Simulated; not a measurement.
Computed results, one entry a study.

```xyz
16
Lattice="7.906 0.000 0.000 -3.953 6.847 0.000 0.000 0.000 5.491" Properties=species:S:1:pos:R:3 pbc="T T T" subject="Hf5Ge3 (P6_3/mcm) as a reference phase" method="plane-wave PAW DFT, PBEsol; relaxation of a reference phase for chemical potentials; PAW set soft_1" program="unnamed code" settings="cutoff 420 eV, 6×6×7 k-mesh, smearing width 0.05 eV, PAW set soft 1" cost="1 run, 2.9 min in all on 4 threads of Arm Neoverse V2, shared host (the runs of this entry)" formation_energy_from_hf_hcp_and_ge_diamond="-0.745 eV/atom" volume_per_atom_start_and_end="18.87 and 18.58 Å³" cell_vectors_at_the_end_lengths="7.906, 7.906, 5.491 Å"
Hf    0.000    4.564    0.000
Hf    3.953    2.282    2.746
Hf    3.953    2.282    0.000
Hf    0.000    4.564    2.746
Hf    1.989    0.000    1.373
Hf    0.994    1.722    4.118
Hf   -2.959    5.124    4.118
Hf   -0.994    1.722    1.373
Hf    2.959    5.124    1.373
Hf    5.917    0.000    4.118
Ge    4.821    0.000    1.373
Ge    2.411    4.175    4.118
Ge   -1.542    2.671    4.118
Ge   -2.411    4.175    1.373
Ge    1.542    2.671    1.373
Ge    3.085    0.000    4.118
```

[Logs are printed without paths, hosts, clocks, repeated set-up lines and the standing remarks that a program may print on its own settings, such as how far it seeks lower states.]

[Hosts, paths, dates, database ids (printed as entryN), source tags and the programs' standing remarks are cut or masked in the printed files.]
